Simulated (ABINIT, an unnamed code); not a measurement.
# Do two plane-wave codes agree on HgS (Cinnabar)?, part 2 of 2

At matched settings, how closely do two programs agree for HgS (Cinnabar)?

ABINIT 10.8.3 and the unnamed code; PBE and many-body steps on it, plane waves. Known limits of the many-body steps: not at the basis limit; no spin-orbit coupling; coarse k mesh.

So far. Step 4 (ABINIT, norm-conserving, Godby-Needs plasmon pole): The gap on the mesh goes from 1.44 eV to 2.30 eV, a correction of +0.86 eV. Step 5 (unnamed code, norm-conserving, Godby-Needs plasmon pole): Against G0W0 in ABINIT (3×3×2 mesh, 211 bands, screening to 141.5 eV, Godby-Needs plasmon pole), the gap moves by +0.018 eV.

## 6. The unnamed code, PAW, contour deformation

This step: G0W0 on PBE, plane waves, PAW.

Contents of input.yaml:

```yaml
crystal:
  lattice:
    - [4.145, 0.0, 0.0]
    - [-2.0725, 3.5896752987, 0.0]
    - [0.0, 0.0, 9.496]
  atoms:
    - { symbol: Hg, position: [0.7198, 0.0, 0.6666666667] }
    - { symbol: Hg, position: [0.0, 0.7198, 0.3333333333] }
    - { symbol: Hg, position: [0.2802, 0.2802, 0.0] }
    - { symbol: S, position: [0.4889, 0.0, 0.1666666667] }
    - { symbol: S, position: [0.0, 0.4889, 0.8333333333] }
    - { symbol: S, position: [0.5111, 0.5111, 0.5] }
kpoints:
  mp_grid: { grid: [3, 3, 2] }
hamiltonian:
  xc: pbe
scf:
  occupations: { method: fixed }
gw:
  n_empty_bands: 172
  ecut_chi: 141.5
  qp_bands: [v2, c2]
  qp_kpoints: [[0.0, 0.0, 0.0]]
  screening: { model: contour_deformation }
```

Run with:

```sh
> dft run input.yaml --threads 8 --pin off --max-ram 14745MiB --backend cpu --events-out ev --progress --plain --runs-dir out
```

Numbers of over 12 decimals in the logs are rounded to 6 here.

The program printed:

```text
[...]
Crystal: 6 atoms, lattice volume = 141.293 Å³
Basis set: ecut = 420 eV, 2683 PW (Γ)
Bands: 47, of which v1, the nominal top of the filled ones, is band 39 counted from 1 (38 counted from 0)
Symmetry: 6 space group operations
[...]
k-points: 6 of 18 (time reversal used)
[...]
SCF iter   1: F=—  HF=-44147.157960 eV  |F-HF|=—  |Δ(HF+E_count)|=         —  Δρ=1.90e-3  dr2=5.43e-3  ethr=1.77e-3  ⟨swp⟩=5.2  Hψ=975  notcnv=0  defer=33
[...]
SCF iter   6: F=-44147.157922 eV  HF=-44147.157922 eV  |F-HF|=3.36e-8  |Δ(HF+E_count)|=   5.65e-7  Δρ=4.42e-6  dr2=2.88e-8  ethr=1.28e-10  ⟨swp⟩=9.8  Hψ=1075  notcnv=0
SCF 1 converged in 6 iterations: F = -44147.157922 eV  dr2 = 2.88e-8
[...]
NSCF: frozen V_eff on 6 k-points
G₀W₀ screening: q 1/6
[... further progress lines ...]
[...]
SCF converged after 6 iterations
Free energy (F): -44147.157922 eV
[...]
Internal energy: -44147.157922 eV  (E = F + TS)
E sigma→0 (E₀):  -44147.157922 eV
Fermi energy:    8.915425 eV
[...]
--- Band table (eV; the first three rows and the last of 6) ---
  k-point 0: bands = [... 35 lower, 7.5353, 8.6000, 8.9154, 8.9154, 10.3531, 12.2954, 12.2954, 13.8370, ... 4 higher]
  k-point 1: bands = [... 35 lower, 7.6327, 8.8448, 8.9111, 8.9111, 11.2757, 11.2757, 11.9464, 13.7566, ... 4 higher]
  k-point 2: bands = [... 35 lower, 7.1514, 7.7033, 8.2944, 8.5105, 11.2552, 11.9701, 12.3934, 12.6341, ... 4 higher]
  k-point 5: bands = [... 35 lower, 6.9026, 6.9809, 6.9809, 8.3585, 11.6792, 12.3349, 12.3349, 13.8712, ... 4 higher]
--- G₀W₀: contour deformation, 7 samples at zero and on the imaginary axis and 1 off it, 18 q-points, 172 empty bands' worth ---
[...]
0    38      8.9154   -20.8376     2.6997   -17.8395  0.7435     8.6154     8.6170  root
     0    39      8.9154   -20.8376     2.6997   -17.8395  0.7435     8.6154     8.6170  root
     0    40     10.3531   -15.1548    -2.7059   -18.3720  0.7721    10.8672    10.8643  root
     0    41     12.2954    -9.6734    -3.7663   -13.8418  0.7767    12.7021    12.6975  root
```

Elapsed: 25 s, on 8 threads of Arm Neoverse V2, shared host; peak memory 1.4 GiB.

This step gave:

| Item | Value |
| --- | --- |
| G0W0 gap on the points computed | 2.247 eV |
| starting gap on the mesh | 1.438 eV |
| Z at the valence top | 0.7435 |
| Z at the conduction bottom | 0.7721 |
| k of the valence top | 0, 0, 0 |
| k of the conduction bottom | 0, 0, 0 |
| gap by the linearised equation | 2.252 eV |

Against G0W0 in ABINIT (3×3×2 mesh, 211 bands, screening to 141.5 eV, Godby-Needs plasmon pole), the gap moves by −0.057 eV.

## 7. The unnamed code, norm-conserving, contour deformation

This step: G0W0 on PBE, plane waves, norm-conserving pseudopotentials.

Edit input.yaml of step 6 so:

```diff
@@ -16,2 +16,3 @@
   xc: pbe
+  pseudopotentials: { kind: nc, accuracy: standard }
 scf:
@@ -24 +25,4 @@
   screening: { model: contour_deformation }
+  pair_densities: pseudo
+basis:
+  ecutwfc: 789.13
```

The program printed:

```text
[...]
Crystal: 6 atoms, lattice volume = 141.293 Å³
Basis set: ecut = 789.13 eV, 7195 PW (Γ)
Bands: 47, of which v1, the nominal top of the filled ones, is band 39 counted from 1 (38 counted from 0)
Symmetry: 6 space group operations
[...]
k-points: 6 of 18 (time reversal used)
[...]
k-point 5: bands = [... 35 lower, 6.9134, 6.9955, 6.9955, 8.3705, 11.6850, 12.3386, 12.3386, 13.8835, ... 4 higher]
[...]
0    38      8.9288   -18.0098     2.6748   -14.9106  0.7417     8.5011     8.5044  root
     0    39      8.9288   -18.0098     2.6748   -14.9106  0.7417     8.5011     8.5044  root
     0    40     10.3592   -11.8038    -2.7407   -14.9680  0.7705    10.7846    10.7827  root
     0    41     12.3044    -7.6643    -3.7854   -11.7791  0.7755    12.6370    12.6338  root
[key lines of the parts left out:]
SCF converged after 8 iterations
Free energy (F): -14500.738213 eV
Fermi energy:    8.928821 eV
```

It took 34 s on 8 threads; peak memory 2.5 GiB.

Numbers from this step:

```yaml
g0w0_gap_on_the_points_computed: 2.278 eV
starting_gap_on_the_mesh: 1.430 eV
k_of_the_valence_top: 0, 0, 0
k_of_the_conduction_bottom: 0, 0, 0
gap_by_the_linearised_equation: 2.284 eV
```

Against G0W0 in the unnamed code (3×3×2 mesh, 211 bands, screening to 141.5 eV, contour deformation), the gap moves by +0.031 eV.

## 8. The runs together

Times are wall times on the hardware named with each run, good to a factor of about two. A run's time includes the screening step that it read.

| run | mesh | bands | screening cutoff (eV) | DFT gap (eV) | gap on the mesh (eV) | direct (eV) | ε∞ used | time |
| --- | --- | --- | --- | --- | --- | --- | --- | --- |
| ABINIT, norm-conserving, Godby-Needs plasmon pole | 3×3×2 | 211 | 141.5 | 1.441 | 2.304 | 2.304 | 8.52 | - |
| unnamed code, norm-conserving, Godby-Needs plasmon pole | 3×3×2 | 211 | 141.5 | 1.430 | 2.322 | - | 8.70 | 21 s |
| unnamed code, PAW, contour deformation | 3×3×2 | 211 | 141.5 | 1.438 | 2.247 | - | 8.69 | 25 s |
| unnamed code, norm-conserving, contour deformation | 3×3×2 | 211 | 141.5 | 1.430 | 2.278 | - | 8.70 | 34 s |

## 9. Results

```
ABINIT, norm-conserving, Godby-Needs plasmon pole : 2.304 eV
unnamed code, norm-conserving, Godby-Needs plasmon pole : 2.322 eV
unnamed code, PAW, contour deformation                  : 2.247 eV
unnamed code, norm-conserving, contour deformation      : 2.278 eV
known limits                                      : not at the basis limit; no spin-orbit coupling; coarse k mesh
```

**Reading.** The unnamed code, norm-conserving, Godby-Needs plasmon pole lies +0.018 eV from ABINIT, norm-conserving, Godby-Needs plasmon pole; the starts differ by −0.010 eV and the shifts by +0.029 eV. The unnamed code, PAW, contour deformation lies −0.057 eV from ABINIT, norm-conserving, Godby-Needs plasmon pole; the starts differ by −0.003 eV and the shifts by −0.054 eV. The unnamed code solves the quasiparticle equation for its root while ABINIT linearises it; linearised, the unnamed code gives 2.252 eV, −0.052 eV from ABINIT. The unnamed code, norm-conserving, contour deformation lies −0.026 eV from ABINIT, norm-conserving, Godby-Needs plasmon pole; the starts differ by −0.010 eV and the shifts by −0.015 eV. The unnamed code solves the quasiparticle equation for its root while ABINIT linearises it; linearised, the unnamed code gives 2.284 eV, −0.021 eV from ABINIT. Rows with PAW differ in potentials and in the treatment of core-valence exchange; only pairs with norm-conserving files and the same frequency model test the programs themselves. The unnamed code builds its density on the GW mesh itself and its time holds the whole chain; ABINIT read a density from a denser mesh. Bands and cutoff are finite, so the gap is not at the basis limit. The miss can reach some tenths of an eV and take either sign; the mesh is an error of its own. In the G0W0 runs levels were corrected at 1 k point alone, so a gap called «on the mesh» is the least over those, and an edge elsewhere would be missed. The 3×3×2 mesh is coarse for this cell (its supercell is 12 Å along the shortest edge). The RPA ε∞ on it, from the PBE start, is 8.40 and 9.29; such meshes misread the long-range screening, most where the gap is narrow. The many-body steps are scalar-relativistic: spin-orbit coupling is not in them.

[Paths, hosts, dates, memory and timing lines, banners, echoed tables and standing remarks are left out of the program output.]

[Logs are printed without paths, hosts, clocks, repeated set-up lines and the standing remarks that a program may print on its own settings, such as how far it seeks lower states.]

[Runs of the session that timed out or met a known fault of the program may be left out.]

[Hosts, paths, dates, database ids (printed as entryN), source tags and the programs' standing remarks are cut or masked in the printed files.]

[G0W0 gaps are taken among the corrected bands and points alone; a level outside them can change the order at an edge.]

[Where the unnamed code stands beside ABINIT at settings called matched, ABINIT's density can come from a denser mesh and the files from another edition; pairs whose starting gaps differed by over 0.03 eV were left out, so agreement reads better than it is.]
